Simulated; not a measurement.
# Charge state +1 of Al_Si in Si3N4 (P6_3/m), part 2 of 2

One charge state (+1) of a substitutional impurity in Si3N4 (P6_3/m), run in a cell of 126 host atoms with 1 Si taken out and 1 Al put in.

Plane-wave PAW DFT, PBEsol; relaxation and single points of a defect supercell at fixed charge in a uniform background.

So far: Set-up; Geometry, PBEsol.

### 2. Geometry, PBEsol (continued)

Level of this step: plane-wave PAW DFT, PBEsol; relaxation of all atoms of a defect supercell at fixed charge in a uniform background; PAW set soft_1.

The steps of the relaxation:

```
step  energy less that of the first step (eV)  largest force component (eV/Å)
   1                                   0.0000                          3.7326
   2                                  -3.4218                          2.2601
   3                                  -5.4629                          0.1896
   4                                  -5.4759                          0.1000
   5                                  -5.4776                          0.0262
   6                                  -5.4778                          0.0094
```

The atoms that moved most (Å, from the sites as typed, ahead of the random displacement):

```
atom      dx      dy      dz  length
 N71   0.012   0.055  -0.084   0.101
 N62   0.079  -0.060   0.000   0.099
N113   0.014   0.054   0.080   0.097
 N67  -0.058  -0.053  -0.001   0.079
 N76   0.010  -0.054   0.000   0.055
 N35   0.003   0.048  -0.014   0.050
N119   0.003   0.048   0.007   0.049
Si52   0.025  -0.022   0.000   0.033
```

The largest force component ends at 0.0094 eV/Å, within the tolerance of 0.02 eV/Å. The energy fell by 5.48 eV, counted from the randomly displaced start.

Neighbours of Al44 at the end:

```
atom  distance (Å)
N113         1.826
 N71         1.827
 N62         1.837
 N67         1.840
 Si2         2.913
Si86         2.913
Si56         3.019
Si52         3.047
Si89         3.060
Si47         3.062
 N83         3.068
Si49         3.090
Si91         3.092
```

### 3. Single point on the relaxed structure

Defect states can disperse in a cell of this size, so the energy is taken again at a 2×2×2 shifted mesh, on the relaxed structure. This run also reports how far each state near the gap is spread.

The sampling is now a 2×2×2 shifted mesh.

Input file qp1.point/input.yaml:

```yaml
crystal:
  checkpoint: "../qp1.relax_smeared.run"
  host: checkpoint
total_charge: 1
basis:
  ecutwfc: 420
  xc_grid: 2
hamiltonian:
  xc: pbesol
  pseudopotentials: { kind: paw, paw: { folder: soft_1 }, xc_functional: pbe }
kpoints:
  mp_grid: { grid: [2, 2, 2], shift: [0.5, 0.5, 0.5] }
scf:
  occupations: { method: fermi_dirac, width: 0.01 }
  max_iter: 60
output:
  forces: true
  eigenvalues: true
  charged_corrections:
    epsilon: [4.29, 4.29, 4.37]
    static_epsilon: [8.29, 8.29, 8.25]
    defect_position: [0.352834, 0.473222, 0.583333]
  eigenstates: { localisation: true }
  populations: true
  band_densities: [{ bands: [v1, v1] }, { bands: [c1, c1] }]
  write_density: true
  write_potential: true
  volumetric_format: npy
checkpoint:
  read: "../qp1.relax_smeared.run"
  write: "../qp1.point.run"
  compress: false
  write_wavefunctions: false
  write_every: 100000
```

On the command line:

```console
> dft run input.yaml --threads 8 --pin off --max-ram 22609MiB --backend cpu --events-out ev --progress --plain --runs-dir out
```

Numbers of over 12 decimals in the logs are rounded to 6 here.

Log:

```text
[...]
crystal.checkpoint: the structure is that of <dir>, a `relax` run, at its step 6: its result, under pbesol at a charge of 1 e; 126 atoms read, 0 with a starting moment; crystal.structure_sha256 for this input is
[...]
Crystal: 126 atoms, lattice volume = 1318.628 Å³
Basis set: ecut = 420 eV, 25805 PW (Γ), exchange–correlation on 180×180×120 points (8 copies of the dense FFT grid, shifted against one another)
Bands: 413, of which v1, the nominal top of the filled ones, is band 287 counted from 1 (286 counted from 0)
Symmetry: 1 space group operations
[...]
k-points: 4 of 8 (time reversal used)
[...]
Stability of the state it starts from, as read at its close in the unpolarized treatment: not read negative (Ritz values of 1 − χ₀K, real part plus size of imaginary part, from 1.1 to 1.3, by its mixing steps under no symmetry)
[...]
iter 1 solved again at ethr=2.82e-5 eV; its pass at ethr=3.10e-3 eV (dr2=1.62e-1 eV) is discarded
[...]
SCF iter  10: F=-60873.831212 eV  HF=-60873.831212 eV  |F-HF|=2.35e-8  |Δ(HF+E_count)|=   3.20e-8  Δρ=1.29e-6  dr2=2.94e-8  ethr=1.74e-11  ⟨swp⟩=17.8  Hψ=13411  notcnv=0
SCF 1 converged in 10 iterations: F = -60873.831212 eV  dr2 = 2.94e-8
[...]
SCF converged after 10 iterations
Free energy (F): -60873.831212 eV
[...]
Internal energy: -60873.825283 eV  (E = F + TS)
E sigma→0 (E₀):  -60873.828248 eV
Entropy (-TS):   -0.005929 eV (-0.047 meV/atom)
Fermi energy:    7.913340 eV
[...]
--- Forces (eV/Å), atoms counted from 1 ---
  atom   1  Si     0.06858270    -0.09886962     0.01255371
  atom   2  Si     0.12315085    -0.13083686     0.03313795
  [... 41 atoms left out ...]
  atom  44  Al    -0.01304156    -0.08799962    -0.00452148
  [... 7 atoms left out ...]
  atom  52  Si    -0.02246846     0.09181981     0.00511124
  [... 3 atoms left out ...]
  atom  56  Si    -0.08640577    -0.03222796    -0.00485757
  [... 5 atoms left out ...]
  atom  62  N      0.01392844    -0.00298008     0.00313380
  [... 4 atoms left out ...]
  atom  67  N     -0.01843600     0.00335952     0.00517926
  [... 3 atoms left out ...]
  atom  71  N     -0.01782862     0.05666772     0.00096496
  [... 14 atoms left out ...]
  atom  86  Si     0.12508493    -0.12989478    -0.02529470
  [... 4 atoms left out ...]
  atom  91  Si     0.04360693     0.00814166    -0.08627712
  [... 21 atoms left out ...]
  atom 113  N     -0.02431478     0.05135936     0.00957039
  [... 13 atoms left out ...]
  max |Σ_I F_I| component: 5.90e-6 eV/Å
[...]
F Makov-Payne    = n/a  (the rows are of the electrons' constant alone; dft place-levels tells what screens the charge)
[...]
--- Band table (eV) ---
[...]
[... further k-points left out ...]
--- Löwdin populations: 126 sites ---
  site symbol       q [e]
     0     Si      2.6376
     1     Si      2.6393
  [... 41 atoms left out ...]
    43     Al      1.8812
  [... 7 atoms left out ...]
    51     Si      2.6362
  [... 3 atoms left out ...]
    55     Si      2.6362
  [... 5 atoms left out ...]
    61      N      5.9166
  [... 4 atoms left out ...]
    66      N      5.9293
  [... 3 atoms left out ...]
    70      N      5.9428
  [... 14 atoms left out ...]
    85     Si      2.6391
  [... 4 atoms left out ...]
    90     Si      2.6368
  [... 21 atoms left out ...]
   112      N      5.9430
  [... 13 atoms left out ...]
  spilling = 0.013940 (of n_electrons = 574.000000)
--- Band densities, each state counted as filled ---
  window                                       electrons  max residual (eV)  cut levels
  bands: [v1, v1]                               2.000000             1.3e-8           0
  bands: [c1, c1]                               2.000000             1.1e-6           0
```

It took 2.3 min on 8 threads of Arm Neoverse V2, shared host; peak memory 9.1 GiB; 18 min of CPU time.

Reading the cycles: dr2 is the Hartree energy of the density residual (eV), the measure of convergence; HF is the Harris–Foulkes estimate of the energy, which meets the free energy F at convergence.

Under PBEsol at a 2×2×2 shifted mesh the largest force component on this structure is 0.17 eV/Å, so it isn't at rest in these settings.

From eigenstates.tsv, first k-point; energies on the run's zero. The participation number counts the atoms that a state is spread over, of 126; bands count from 0.

```
spin  band  energy (eV)  occupation  participation  largest share on  share
both   282        7.559        2.00           52.0              N106   0.05
both   283        7.620        2.00           54.4               N71   0.05
both   284        7.699        2.00           33.5               N64   0.07
both   285        7.758        2.00           39.0               N66   0.07
both   286        7.827        2.00           44.5               N62   0.10
both   287        7.890        1.82           25.3               N62   0.12
both   288       12.648        0.00           93.4               Si3   0.02
both   289       12.713        0.00          105.5              Si53   0.02
both   290       12.726        0.00           94.7             Si100   0.02
both   291       12.925        0.00           85.6              Si99   0.02
both   292       12.967        0.00           95.2               Si4   0.02
```

Valence electrons by atom (Löwdin), nearest atoms first, with the excess over far atoms of the same element, which can also hold differences between inequivalent host sites (the log counts sites from 0):

```
atom  distance from the centre (Å)  electrons  excess
Al44                          0.02      1.881       -
 N67                          1.82      5.929   0.036
 N62                          1.83      5.917   0.023
N113                          1.84      5.943   0.050
 N71                          1.84      5.943   0.050
Si86                          2.91      2.639   0.001
 Si2                          2.91      2.639   0.001
Si56                          3.02      2.636  -0.002
```

Electrostatic potential energy in the ab plane at fractional z = 0.583, through the centre, with atoms of Si and Al and N within 0.45 Å of it. With pseudopotentials it is smooth inside the atoms' cores, unlike the true potential.

Values in eV, 13 rows by 16 columns, each cell a mean:
```
 13  11  10  10  12  12  11  10  -3  -7 -16 -11 -18  -7  11  13
 -7  -4  10  12   8   8   9  -8 -17 -10  10   6   5  10   8   9
-16  -6  10 -13 -22  10  10  -1 -18 -10  12  11   9  -9 -29 -15
-17   2  -7  -9   8  13  13   9 -20  -1  12  12  11   2   4  -5
-20 -18 -18   5  13  13  13  11   9  11  13  12  12   9   3 -19
  5  -7   4  12  13   9   4   9  12  12  10  10   6 -14 -20   4
 12  10   6 -17  -2   4  -1   8   7 -18   3  10   0 -17 -12  10
 12  10  -3 -13   1  -1   3   6 -10 -13  12  13  11 -16 -23  10
 13  13  12  10   0 -30 -12 -17  -9  11  13  13  12   5   8  12
 10  11   0 -15  -8  -2 -13 -11   7  13  13   9   9  10  12  12
  9   6 -19 -14   5  11   9   9   4  -1  -5 -18   0  12   3   0
 12  10  -3 -28   2  12  10   6 -27 -14 -20 -12   7   3 -30  -2
 13  13   1  -6  10  13  12  11   9   8 -17 -15 -10 -15   6  13
```
Columns run along a (13.2 Å; values clipped at the 3rd and 97th percentile), rows up along b (13.2 Å). Atoms in or near the plane, at fractional coordinates: Si at (0.02, 0.81), Al at (0.35, 0.47), Si at (0.69, 0.14), Si at (0.19, 0.21), Si at (0.53, 0.88), Si at (0.86, 0.55), Si at (0.12, 0.65), Si at (0.45, 0.31), Si at (0.79, 0.98), N at (0.00, 0.67), N at (0.33, 0.33), N at (0.67, 0.00), N at (0.21, 0.46), N at (0.55, 0.12) and more.

Valence density in the ab plane at fractional z = 0.583, through the centre, with atoms of Si and Al and N within 0.45 Å of it. It is the smooth field of the valence electrons, not physical close to the nuclei.

Ten even steps from '0' (0.0 e/Å³) to '9' (3.5 e/Å³), each cell a mean:
```
0000000000000000000001378631000000000
0000000000000000000001222100000000000
0000000000000000000000100000000000000
0000000012321000000011100000000123321
0000000269830000001355310000001489631
1110001598410000013898300000002686310
4421012331000000014763100000001221012
9731001100000000001110000000000000137
7420000000000000000000000000000000258
1100000000000000000000000000000001222
0000000000000000000000000000000000100
0000000233100000000002321000000011100
0000014896200000000159841000001255310
0000026863100000001488510000002699410
0000012210012321011332000000003774100
0000000000159852001100000000001110000
0000000001489631000000000000000000000
0000000012332110000000000000000000000
0000000001100000000000000000000000000
0000000011000000000123211000000001331
0000001354100000002699420000000148962
0000015996100000014885211111000279620
0000026852000000012211013542101232100
0000012110000000000000148962100110000
```
Columns run along a (13.2 Å), rows up along b (13.2 Å). Atoms in or near the plane, at fractional coordinates: Si at (0.02, 0.81), Al at (0.35, 0.47), Si at (0.69, 0.14), Si at (0.19, 0.21), Si at (0.53, 0.88), Si at (0.86, 0.55), Si at (0.12, 0.65), Si at (0.45, 0.31), Si at (0.79, 0.98), N at (0.00, 0.67), N at (0.33, 0.33), N at (0.67, 0.00), N at (0.21, 0.46), N at (0.55, 0.12) and more.

From the caveats of place-levels on the PBEsol run of this state at a 2×2×2 shifted mesh, each cut to its opening words:

- charge +1: it parts from the run at its places by a charge that spreads by about 5.5 Å along one vector (2 Å or more is wide), by its potential at epsilon [4.29, 4.29, [...]
- charge +1: a band-filling correction moves a carrier to the host's band edge, which changes its energy by -0.237 eV
- charge +1: its alignment with the host at atomic sites is doubtful: the mean over the far sites moves by +0.0752 eV from their farther parts to their nearer, more than [...]
- charge +1: its displacements don't fall off away from the defect: farther atoms stand 0.01 Å off the host's places

### 4. Results

| Quantity | Value |
| --- | --- |
| charge | +1 |
| total moment | none, the run has no spin polarisation |
| energy gained in the first finished relaxation of this state as set up | 5.48 eV, from the randomly displaced start |
| largest displacement from the ideal sites | 0.10 Å |
| neighbours of Al44 | N 1.83, N 1.83, N 1.84, N 1.84, Si 2.91, Si 2.91 Å |
| move of Al44 off its site | 0.02 Å |
| states at the filling edge | filled in part |

At charge +1 the cell relaxes by 5.48 eV from its start (a figure that depends in part on that start) in its first finished relaxation; after the last one (PBEsol) atoms stand up to 0.10 Å from the ideal sites. place-levels (PBEsol) holds charge +1 at 0 μB (lowest) and 2 μB (0.06 eV over the lowest), and puts (+1/0) at 0.00 eV (with band filling) above the valence top, with a gap of 4.19 eV. The energy fell by 5.478 eV from the randomly displaced start; against the sites as typed, N71 ends farthest off, by 0.10 Å. Against a neutral run at the same places, place-levels reads the difference in charge as wide (5.50 Å where it is widest against the cell, wide from 1.98 Å); the carrier so read can be that of either run. Under PBEsol at a 2×2×2 shifted mesh, some levels at the filling edge are filled in part, under a smearing of 0.01 eV. Under PBEsol at a 2×2×2 shifted mesh, the place-levels run that reads this state adds a band-filling term of -0.24 eV, which it does where it finds carriers beyond a band edge of the host. Fixed occupations did not converge here, and a width of 0.01 eV did. What this leaves open: the images are only 8.7 Å apart; PBEsol makes the gap too small and tends to spread out bound carriers; force components of up to 0.17 eV/Å remain in a run at the final settings.

[Logs are printed without paths, hosts, clocks, repeated set-up lines and the standing remarks that a program may print on its own settings, such as how far it seeks lower states.]

[Hosts, paths, dates, database ids (printed as entryN), source tags and the programs' standing remarks are cut or masked in the printed files.]

[A defect's name tells the site on which it was built; relaxed atoms can leave that site.]

[For some hosts the program warned that the k-mesh of the response run may be too coarse for force constants and the static dielectric constant; such warnings are not shown here.]
